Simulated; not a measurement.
# Nb_Al in AlN (P6_3mc), charge +1, part 2 of 2

Wanted: the geometry of Nb_Al at charge +1 in AlN (P6_3mc), and the states that it brings. We take a cell of 72 host atoms with 1 Al taken out and 1 Nb put in.

Plane-wave PAW DFT, r2SCAN; relaxation and single points of a defect supercell at fixed charge in a uniform background.

So far: The starting structure; Relaxation, r2SCAN.

## (2) Relaxation, r2SCAN (continued)

Level of this step: plane-wave PAW DFT, r2SCAN; relaxation of all atoms of a defect supercell at fixed charge in a uniform background; PAW set soft_1.

Relaxation path:

```csv
step,energy less that of the first step (eV),largest force component (eV/Å)
1,0.0000,4.6836
2,-2.6238,1.1554
3,-3.1211,1.1840
4,-3.2873,0.7036
5,-2.8568,3.0181
6,-3.3346,0.1029
7,-3.3362,0.0586
8,-3.3330,0.1657
9,-3.3368,0.0406
10,-3.3369,0.0079
11,-3.3369,0.0076
```

Relaxation steps 5, 8 were tried and not accepted.

The atoms that moved most (Å, from the sites as typed, ahead of the random displacement, the mean shift of all atoms taken out):

```csv
atom,dx,dy,dz,length
Nb34,0.046,-0.026,-0.144,0.154
N35,0.131,-0.076,-0.027,0.154
N43,-0.032,0.124,-0.048,0.137
N11,-0.123,-0.034,-0.049,0.137
N36,0.006,-0.003,0.084,0.085
Al33,0.047,-0.027,-0.062,0.082
Al41,-0.005,0.050,-0.053,0.073
Al9,-0.046,-0.021,-0.053,0.073
```

The largest force component ends at 0.0076 eV/Å, within the tolerance of 0.02 eV/Å. The energy fell by 3.34 eV, counted from the randomly displaced start.

Neighbours of Nb34 at the end:

| atom | distance (Å) |
| --- | --- |
| N35 | 1.950 |
| N43 | 2.006 |
| N11 | 2.008 |
| N40 | 2.080 |
| N36 | 2.850 |
| Al33 | 3.002 |
| Al41 | 3.041 |
| Al9 | 3.042 |

## (3) Single point on the relaxed structure

The relaxed structure is kept and the sampling changed to a 2×2×2 shifted mesh. This run also reports how far each state near the gap is spread, and the spin density at the nuclei.

The sampling is now a 2×2×2 shifted mesh.

The input, qp1_M1.point/input.yaml:

```yaml
crystal:
  checkpoint: "../qp1_M1.relax.run"
  host: checkpoint
total_charge: 1
basis:
  ecutwfc: 500
  xc_grid: 2
hamiltonian:
  xc: r2scan
  pseudopotentials: { kind: paw, paw: { folder: soft_1 } }
kpoints:
  mp_grid: { grid: [2, 2, 2], shift: [0.5, 0.5, 0.5] }
magnetization:
  spin_polarized: true
  initial_magnetization: 1
  spin_locking: { lock_magnetization: hard }
scf:
  occupations: { method: fermi_dirac, width: 0.01 }
  max_iter: 60
output:
  forces: true
  eigenvalues: true
  charged_corrections:
    epsilon: [4.49, 4.49, 4.72]
    static_epsilon: [8.15, 8.15, 9.65]
    defect_position: [0.444444, 0.555556, 0.499602]
  eigenstates: { localisation: true }
  populations: true
  efg: {}
  band_densities: [{ bands: [v1, v1] }, { bands: [c1, c1] }]
  write_density: true
  write_potential: true
  volumetric_format: npy
  elf: true
checkpoint:
  read: "../qp1_M1.relax.run"
  write: "../qp1_M1.point.run"
  compress: false
  write_wavefunctions: false
  write_every: 100000
```

On the command line:

```
$ dft run input.yaml --threads 4 --pin off --max-ram 15073MiB --backend cpu --events-out ev --progress --plain --runs-dir out
```

Numbers of over 12 decimals in the logs are rounded to 6 here.

The program printed:

```text
[...]
crystal.checkpoint: the structure is that of <dir>, a `relax` run, at its step 11: its result, under r2scan at a charge of 1 e; 72 atoms read, 1 with a starting moment; crystal.structure_sha256 for this input is
Nb: output.efg is read without spin–orbit coupling, which moves field gradients at and beside such atoms by some per cent and up to a factor of two; PAW files take it under magnetization.noncollinear and magnetization.spin_orbit
[...]
Crystal: 72 atoms, lattice volume = 748.907 Å³
Basis set: ecut = 500 eV, 18913 PW (Γ), exchange–correlation on 144×144×150 points (8 copies of the dense FFT grid, shifted against one another)
Bands: 221, of which v1, the nominal top of the filled ones, is band 149 counted from 1 (148 counted from 0)
Symmetry: 1 space group operations
[...]
k-points: 4 of 8 (time reversal used)
[...]
Stability of the state it starts from, as read at its close in the collinear treatment: not read, because the mixer in use, unlike msr1, does not test its closes by its own steps (another_mixer); its run was given moments
Starting moments: Σ|m| = 1 μB on 1 of 72 sites; this step starts from the density that it was given
[...]
SCF iter  12: F=-37455.083017 eV  HF=-37455.083017 eV  |F-HF|=4.95e-10  |Δ(HF+E_count)|=   2.23e-9  Δρ=3.29e-7 (↑3.12e-7 ↓3.29e-7)  dr2=2.00e-9  dr2_τ=1.88e-11  dr2_m=5.08e-11  M=1.000 μB ∫|m|=1.123 μB  ethr=3.30e-12  ⟨swp⟩=6.2  Hψ=7578  notcnv=0
SCF 1 converged in 12 iterations: F = -37455.083017 eV  dr2 = 2.00e-9
[...]
this state was not tested for a lower state beside it, because the mixer in use, unlike msr1, does not test its closes by its own steps (another_mixer; see scf.mixing.algorithm and scf.lower_state_search)
SCF converged after 12 iterations
Magnetization: 1.0000 μB (149.0000 up, 148.0000 down)
Absolute magnetization: 1.1273 μB (∫|ρ↑−ρ↓|, with the PAW one-centre terms)
[...]
Per-site moments (μB) at R_I (Å): [(5.084758675394351e-5, 0.776140), (0.000208908, 0.768248), (0.000135896, 0.776596), [... 69 left out ...]
Free energy (F): -37455.083017 eV
[...]
Internal energy: -37455.083017 eV  (E = F + TS)
E sigma→0 (E₀):  -37455.083017 eV
Fermi energy:    10.385706 (↑ 10.385706, ↓ 9.049753) eV
[...]
--- Forces (eV/Å), atoms counted from 1 ---
  atom   1  Al     0.02460374    -0.01332523    -0.02064988
  atom   2  Al     0.01468831     0.02235238    -0.00370495
  [... 8 atoms left out ...]
  atom  11  N      0.06468197    -0.07998553     0.05566225
  [... 1 atom left out ...]
  atom  13  Al     0.02498993    -0.01883879    -0.01534937
  [... 20 atoms left out ...]
  atom  34  Nb    -0.13566907     0.07838928    -0.04783984
  atom  35  N      0.07439576    -0.04062244     0.03437044
  atom  36  N     -0.04676304     0.02685395     0.03199568
  atom  37  Al     0.03079434    -0.01817075    -0.02212107
  [... 2 atoms left out ...]
  atom  40  N     -0.03213697     0.01516133     0.00442225
  [... 2 atoms left out ...]
  atom  43  N      0.10072461    -0.01425751     0.04962375
  [... 1 atom left out ...]
  atom  45  Al     0.02930463    -0.00805160    -0.01699551
  [... 20 atoms left out ...]
  atom  66  Al    -0.01273657    -0.02595562    -0.00726187
  [... 6 atoms left out ...]
  max |Σ_I F_I| component: 1.64e-2 eV/Å
--- PAW observables at the nuclei: V_zz in 10²¹ V/m², potentials from the cell's mean, atoms counted from 1 ---
  [... 20 lines on atoms farther from the defect left out ...]
  atom  11  N  V_zz =    +1.110312   η = 0.0848   by run symmetry: allowed
            electrostatic potential = -516.591844 V   contact ρ = 1411.812480 e/Å³   contact ρ_s (e/Å³): all electrons +0.009658, valence +0.036319
  [... 2 lines on atoms farther from the defect left out ...]
  atom  13  Al V_zz =    +0.651580   η = 0.4384   by run symmetry: allowed
[...]
atom  34  Nb V_zz =    +9.786484   η = 0.3946   by run symmetry: allowed
[...]
atom  35  N  V_zz =    -1.495633   η = 0.7762   by run symmetry: allowed
[...]
atom  36  N  V_zz =    +1.293198   η = 0.1068   by run symmetry: allowed
[...]
atom  37  Al V_zz =    +0.650285   η = 0.3373   by run symmetry: allowed
[...]
atom  40  N  V_zz =    -0.907739   η = 0.7977   by run symmetry: allowed
[...]
atom  43  N  V_zz =    +1.116006   η = 0.0737   by run symmetry: allowed
[...]
atom  45  Al V_zz =    +0.646344   η = 0.4389   by run symmetry: allowed
[...]
atom  66  Al V_zz =    +1.059558   η = 0.9798   by run symmetry: allowed
[...]
F Makov-Payne    = n/a  (the rows are of the electrons' constant alone; dft place-levels tells what screens the charge)
[...]
--- Band table (eV; the first three rows and the last of 8) ---
[...]
[... further k-points left out ...]
--- Löwdin populations: 72 sites ---
  site symbol       q [e]    m [muB]
     0     Al      1.8527     0.0003
     1     Al      1.8659     0.0037
  [... 8 atoms left out ...]
    10      N      5.9192     0.0205
  [... 1 atom left out ...]
    12     Al      1.8701     0.0072
  [... 20 atoms left out ...]
    33     Nb     11.8362     0.8548
    34      N      5.8879    -0.0111
    35      N      6.0428    -0.0007
    36     Al      1.8706     0.0035
  [... 2 atoms left out ...]
    39      N      5.9368     0.0200
  [... 2 atoms left out ...]
    42      N      5.9185     0.0199
  [... 1 atom left out ...]
    44     Al      1.8701     0.0072
  [... 20 atoms left out ...]
    65     Al      1.8658     0.0036
  [... 6 atoms left out ...]
  spilling = 0.008076 (of n_electrons = 297.000000)
--- Band densities, each state counted as filled ---
  window                                       electrons  max residual (eV)  cut levels
  bands: [v1, v1]                    1.000000 + 1.000000             3.4e-4           0
  bands: [c1, c1]                    1.000000 + 1.000000             4.5e-4           0
```

Wall time 1.8 min (4 threads of Intel Xeon 6975P-C (Granite Rapids), shared host); peak memory 4.7 GiB.

The column dr2 measures how far the density is from self-consistency, as an energy; F and HF (Harris–Foulkes) agree once it is small.

Under r2SCAN at a 2×2×2 shifted mesh the largest force component on this structure is 0.14 eV/Å, so it isn't at rest in these settings.

From eigenstates.tsv, first k-point; energies on the run's zero. The participation number counts the atoms that a state is spread over, of 72; bands count from 0.

| spin | band | energy (eV) | occupation | participation | largest share on | share |
| --- | --- | --- | --- | --- | --- | --- |
| down | 142 | 6.613 | 1.00 | 37.7 | N39 | 0.05 |
| down | 143 | 6.636 | 1.00 | 43.0 | N51 | 0.04 |
| down | 144 | 6.785 | 1.00 | 41.0 | N36 | 0.05 |
| down | 145 | 6.802 | 1.00 | 38.2 | N23 | 0.05 |
| down | 146 | 6.870 | 1.00 | 37.8 | N56 | 0.05 |
| down | 147 | 6.964 | 1.00 | 41.3 | N24 | 0.04 |
| down | 148 | 11.181 | 0.00 | 2.8 | Nb34 | 0.59 |
| down | 149 | 11.676 | 0.00 | 3.7 | Nb34 | 0.51 |
| down | 150 | 11.929 | 0.00 | 5.2 | Nb34 | 0.41 |
| down | 151 | 12.105 | 0.00 | 4.6 | Nb34 | 0.44 |
| down | 152 | 12.567 | 0.00 | 7.2 | Nb34 | 0.35 |
| up | 143 | 6.632 | 1.00 | 42.8 | N31 | 0.04 |
| up | 144 | 6.774 | 1.00 | 41.3 | N36 | 0.05 |
| up | 145 | 6.801 | 1.00 | 38.3 | N23 | 0.05 |
| up | 146 | 6.866 | 1.00 | 37.8 | N56 | 0.05 |
| up | 147 | 6.959 | 1.00 | 41.1 | N24 | 0.04 |
| up | 148 | 10.059 | 1.00 | 2.7 | Nb34 | 0.60 |
| up | 149 | 10.771 | 0.00 | 2.7 | Nb34 | 0.60 |
| up | 150 | 11.667 | 0.00 | 5.5 | Nb34 | 0.39 |
| up | 151 | 11.854 | 0.00 | 5.0 | Nb34 | 0.42 |
| up | 152 | 12.419 | 0.00 | 6.3 | Nb34 | 0.37 |
| up | 153 | 13.208 | 0.00 | 62.9 | Al10 | 0.03 |

Under r2SCAN at the first k-point of a 2×2×2 shifted mesh, the highest filled state is spin up, spread over 3 of 72 atoms, and the lowest empty one, 0.71 eV above it, is spin up, spread over 3 of 72 atoms.

Valence electrons by atom (Löwdin), nearest atoms first, with the excess over far atoms of the same element, which can also hold differences between inequivalent host sites (the log counts sites from 0):

```
atom  distance from the centre (Å)  electrons  excess
Nb34                          0.15     11.836       -
 N40                          1.93      5.937  -0.128
 N43                          2.02      5.919  -0.146
 N11                          2.03      5.919  -0.146
 N35                          2.03      5.888  -0.177
 N36                          3.00      6.043  -0.022
Al45                          3.09      1.870   0.016
Al13                          3.10      1.870   0.016
```

The largest moments in the atoms' spheres: Nb34 0.39, N40 0.02, N11 0.02, N43 0.02, N35 -0.01, Al13 0.00 μB.

Isotropic hyperfine couplings from the contact spin densities (Fermi contact term with core polarisation, no dipolar part), the largest:

```
atom  isotope  distance from the centre (Å)  contact spin density (e/Å³)  A (MHz)
Nb34     93Nb                          0.15                        -1.90   -309.4
 Al9     27Al                          3.14                        0.154     26.6
Al41     27Al                          3.14                        0.151     26.0
Al42     27Al                          3.16                        0.122     21.2
Al10     27Al                          3.16                        0.121     20.8
Al13     27Al                          3.10                        0.102     17.7
Al45     27Al                          3.09                        0.100     17.3
Al26     27Al                          3.17                       0.0953     16.5
Al58     27Al                          3.17                       0.0928     16.0
 N35      14N                          2.03                      -0.0333     -1.6
```

Spin density in the ac plane at fractional y = 0.556, through the centre, with atoms of Al and N and Nb within 0.45 Å of it.

Values in e/Å³, 13 rows by 16 columns, each cell a mean:
```
 0.00  0.00  0.00  0.00  0.00  0.00  0.00  0.00  0.00  0.00  0.00  0.00  0.00  0.00  0.00  0.00
 0.00  0.00  0.00  0.00  0.00  0.00  0.00  0.00  0.00  0.00  0.00  0.00  0.00  0.00  0.00  0.00
 0.00  0.00  0.00  0.00  0.00  0.00  0.00  0.00  0.00  0.00  0.00  0.00  0.00  0.00  0.00  0.00
 0.00  0.00  0.00  0.00  0.00  0.00  0.01  0.00  0.01  0.00  0.00  0.00  0.00  0.00  0.00  0.00
 0.00  0.00  0.00  0.00  0.00  0.00  0.00 -0.01  0.00  0.00  0.00  0.00  0.00  0.00  0.00  0.00
 0.00  0.00  0.00  0.00  0.00  0.03  0.06  0.03  0.03  0.01  0.00  0.00  0.00  0.00  0.00  0.00
 0.00  0.00  0.00  0.00  0.00  0.02  0.09  0.14  0.07  0.01  0.00  0.00  0.00  0.00  0.00  0.00
 0.00  0.00  0.00  0.00  0.00  0.00  0.03  0.06  0.11  0.02  0.00  0.00  0.00  0.00  0.00  0.00
 0.00  0.00  0.00  0.00  0.00  0.00  0.00  0.00  0.01  0.01  0.00  0.00  0.00  0.00  0.00  0.00
 0.00  0.00  0.00  0.00  0.00  0.00  0.00  0.00  0.00  0.00  0.00  0.00  0.00  0.00  0.00  0.00
 0.00  0.00  0.00  0.00  0.00  0.00  0.00  0.00  0.00  0.00  0.00  0.00  0.00  0.00  0.00  0.00
 0.00  0.00  0.00  0.00  0.00  0.00  0.00  0.00  0.00  0.00  0.00  0.00  0.00  0.00  0.00  0.00
 0.00  0.00  0.00  0.00  0.00  0.00  0.00  0.00  0.00  0.00  0.00  0.00  0.00  0.00  0.00  0.00
```
Columns run along a (9.3 Å), rows up along c (10.0 Å). Atoms in or near the plane, at fractional coordinates: Al at (0.11, 0.50), N at (0.11, 0.19), Al at (0.11, 0.00), N at (0.11, 0.69), Nb at (0.45, 0.48), N at (0.44, 0.20), Al at (0.44, 0.00), N at (0.45, 0.69), Al at (0.79, 0.50), N at (0.78, 0.19), Al at (0.78, 0.00), N at (0.78, 0.69).

Electrostatic potential energy in the ac plane at fractional y = 0.556, through the centre, with atoms of Al and N and Nb within 0.45 Å of it. With pseudopotentials it is smooth inside the atoms' cores, unlike the true potential.

Ten even steps from '_' (-41 eV) to '@' (11 eV), each cell a mean:
```
%%##@@@@####@@@@@@####@@%%##%%@@@@%%##%%@@%%##%%@@@@
@@##****##%%@@@@@@%%##****##@@@@@@@@%%******%%@@@@@@
@@@@%%%%@@@@@@@@@@@@@@%%@@@@@@@@@@@@@@@@%%@@@@@@@@@@
@@@@@@@@@@@@@@@@@@@@@@@@@@@@@@@@@@@@@@@@@@@@@@@@@@@@
@@@@@@@@@@@@%%%%%%@@@@@@@@@@@@%%%%%%@@@@@@@@@@@@%%%%
%%@@####%%@@####%%@@%%**##%%%%####%%@@%%##%%@@%%####
@@**....==%%%%##%%%%==__..**%%%%%%%%##--__--##%%##%%
@@++____--@@@@@@@@@@==____++@@@@@@@@##::__::##@@@@@@
@@%%++==##@@@@@@@@@@##++++%%@@@@@@@@@@**==**@@@@@@@@
@@%%####%%@@@@@@@@@@%%####%%@@@@@@@@@@%%####%%@@@@@@
%%**####**%%@@@@@@##==....==##@@@@@@##**%%####%%@@@@
####@@@@####@@@@%%++________++%%@@%%**%%@@@@**%%@@@@
####%%@@####@@@@%%==________++%%@@%%####@@%%**%%@@@@
@@##****##@@@@@@@@##::____--##@@@@@@%%##****%%@@@@@@
@@@@%%%%@@@@@@@@@@%%##****##@@@@@@@@@@@@%%@@@@@@@@@@
@@@@@@@@@@@@@@@@@@@@@@@@@@@@@@@@@@@@@@@@@@@@@@@@@@@@
@@@@@@@@@@@@%%%%@@@@@@@@@@@@@@%%%%@@@@@@@@@@@@@@%%%%
%%@@####%%@@%%##%%@@%%****%%@@####%%@@%%##%%@@%%####
%%**::..++%%%%##%%%%==__..**%%%%##%%##--..--##%%##%%
@@++____--@@@@@@@@@@==__..**@@@@@@@@##::__..##@@@@@@
@@%%++==##@@@@@@@@@@%%++**%%@@@@@@@@@@**==**@@@@@@@@
@@%%####%%@@@@@@@@@@%%####%%@@@@@@@@@@%%##%%@@@@@@@@
%%######**%%@@@@@@##**####**%%@@@@@@##########@@@@@@
####@@@@%%##@@@@@@##%%@@@@####@@@@%%**@@@@@@**%%@@@@
```
Columns run along a (9.3 Å; values clipped at the 3rd and 97th percentile), rows up along c (10.0 Å). Atoms in or near the plane, at fractional coordinates: Al at (0.11, 0.50), N at (0.11, 0.19), Al at (0.11, 0.00), N at (0.11, 0.69), Nb at (0.45, 0.48), N at (0.44, 0.20), Al at (0.44, 0.00), N at (0.45, 0.69), Al at (0.79, 0.50), N at (0.78, 0.19), Al at (0.78, 0.00), N at (0.78, 0.69).

Valence density in the ac plane at fractional y = 0.556, through the centre, with atoms of Al and N and Nb within 0.45 Å of it. It is the smooth field of the valence electrons, not physical close to the nuclei.

Values in e/Å³, 13 rows by 16 columns, each cell a mean:
```
0.3 0.1 0.1 0.4 0.5 0.4 0.2 0.1 0.3 0.5 0.5 0.2 0.1 0.2 0.4 0.5
0.2 0.1 0.1 0.2 0.3 0.2 0.1 0.1 0.2 0.2 0.2 0.1 0.1 0.1 0.2 0.3
0.2 0.4 0.4 0.2 0.1 0.2 0.3 0.4 0.3 0.1 0.1 0.3 0.4 0.3 0.2 0.1
0.7 2.5 2.3 0.6 0.2 0.4 1.9 2.7 1.1 0.2 0.3 1.2 2.7 1.7 0.4 0.2
0.5 2.0 1.8 0.5 0.1 0.3 1.4 2.1 0.8 0.2 0.2 0.9 2.3 1.3 0.3 0.1
0.2 0.3 0.3 0.2 0.1 0.2 1.1 1.8 0.7 0.1 0.1 0.2 0.3 0.2 0.1 0.1
0.3 0.1 0.1 0.3 0.3 0.6 3.7 4.9 2.5 0.4 0.3 0.2 0.1 0.1 0.4 0.4
0.3 0.1 0.1 0.3 0.4 0.4 1.4 2.3 0.9 0.4 0.3 0.2 0.1 0.2 0.4 0.4
0.1 0.1 0.1 0.1 0.2 0.2 0.2 0.2 0.2 0.2 0.1 0.1 0.1 0.1 0.2 0.2
0.4 1.2 1.1 0.4 0.1 0.3 1.1 1.6 0.7 0.2 0.2 0.6 1.3 0.8 0.3 0.2
0.8 3.0 2.6 0.6 0.2 0.4 2.1 3.0 1.1 0.2 0.3 1.4 3.2 2.0 0.4 0.2
0.3 0.9 0.8 0.3 0.1 0.2 0.5 0.7 0.3 0.1 0.1 0.5 1.0 0.6 0.2 0.1
0.2 0.1 0.1 0.2 0.2 0.2 0.1 0.1 0.2 0.2 0.2 0.2 0.1 0.1 0.2 0.2
```
Columns run along a (9.3 Å), rows up along c (10.0 Å). Atoms in or near the plane, at fractional coordinates: Al at (0.11, 0.50), N at (0.11, 0.19), Al at (0.11, 0.00), N at (0.11, 0.69), Nb at (0.45, 0.48), N at (0.44, 0.20), Al at (0.44, 0.00), N at (0.45, 0.69), Al at (0.79, 0.50), N at (0.78, 0.19), Al at (0.78, 0.00), N at (0.78, 0.69).

From the caveats of place-levels on the r2SCAN run of this state at a 2×2×2 shifted mesh, each cut to its opening words:

- charge +1 (1 μB): its displacements don't fall off away from the defect: farther atoms stand 0.011 Å off the host's places
- charge +1 (1 μB): flagged: stability check not made

## (4) Results

```yaml
charge: +1
total_moment: 1.00 μB, locked in the input
energy_gained_in_the_first_finished_relaxation_of_this_state_as_set_up: 3.34 eV, from the randomly displaced start
largest_displacement_from_the_ideal_sites: 0.15 Å
neighbours_of_nb34: N 1.95, N 2.01, N 2.01, N 2.08, N 2.85, Al 3.00, Al 3.04, Al 3.04 Å
correction_by_place_levels_image_charge_and_alignment_r2scan: 0.55 eV
move_of_nb34_off_its_site: 0.15 Å
highest_filled_state_at_the_first_k_point: spin up, spread over 3 of 72 atoms
lowest_empty_state_at_the_first_k_point: 0.71 eV above it, spin up, spread over 3 of 72 atoms
largest_contact_hyperfine_coupling: -309 MHz (93Nb, Nb34)
```

**Reading.** At charge +1 the cell relaxes by 3.34 eV from its start (a figure that depends in part on that start) in its first finished relaxation; after the last one (r2SCAN) atoms stand up to 0.15 Å from the ideal sites; at the first k-point the highest filled state is spread over 3 of 72 atoms and the lowest empty one lies 0.71 eV above it. place-levels (r2SCAN) holds charge +1 at 1 μB, and puts (+2/+1) at 2.29 eV and (+1/0) at 3.06 eV above the valence top, with a gap of 4.88 eV. The energy fell by 3.337 eV from the randomly displaced start; against the sites as typed, Nb34 ends farthest off, by 0.15 Å, once the mean shift is taken out. Against a neutral run at the same places, place-levels reads the difference in charge as narrow (1.07 Å where it is widest against the cell, wide from 1.40 Å); the carrier so read can be that of either run. Limits: r2SCAN makes the gap too small and tends to spread out bound carriers; force components of up to 0.14 eV/Å remain in a run at the final settings.

[Logs are printed without paths, hosts, clocks, repeated set-up lines and the standing remarks that a program may print on its own settings, such as how far it seeks lower states.]

[Hosts, paths, dates, database ids (printed as entryN), source tags and the programs' standing remarks are cut or masked in the printed files.]

[A defect's name tells the site on which it was built; relaxed atoms can leave that site.]

[For some hosts the program warned that the k-mesh of the response run may be too coarse for force constants and the static dielectric constant; such warnings are not shown here.]
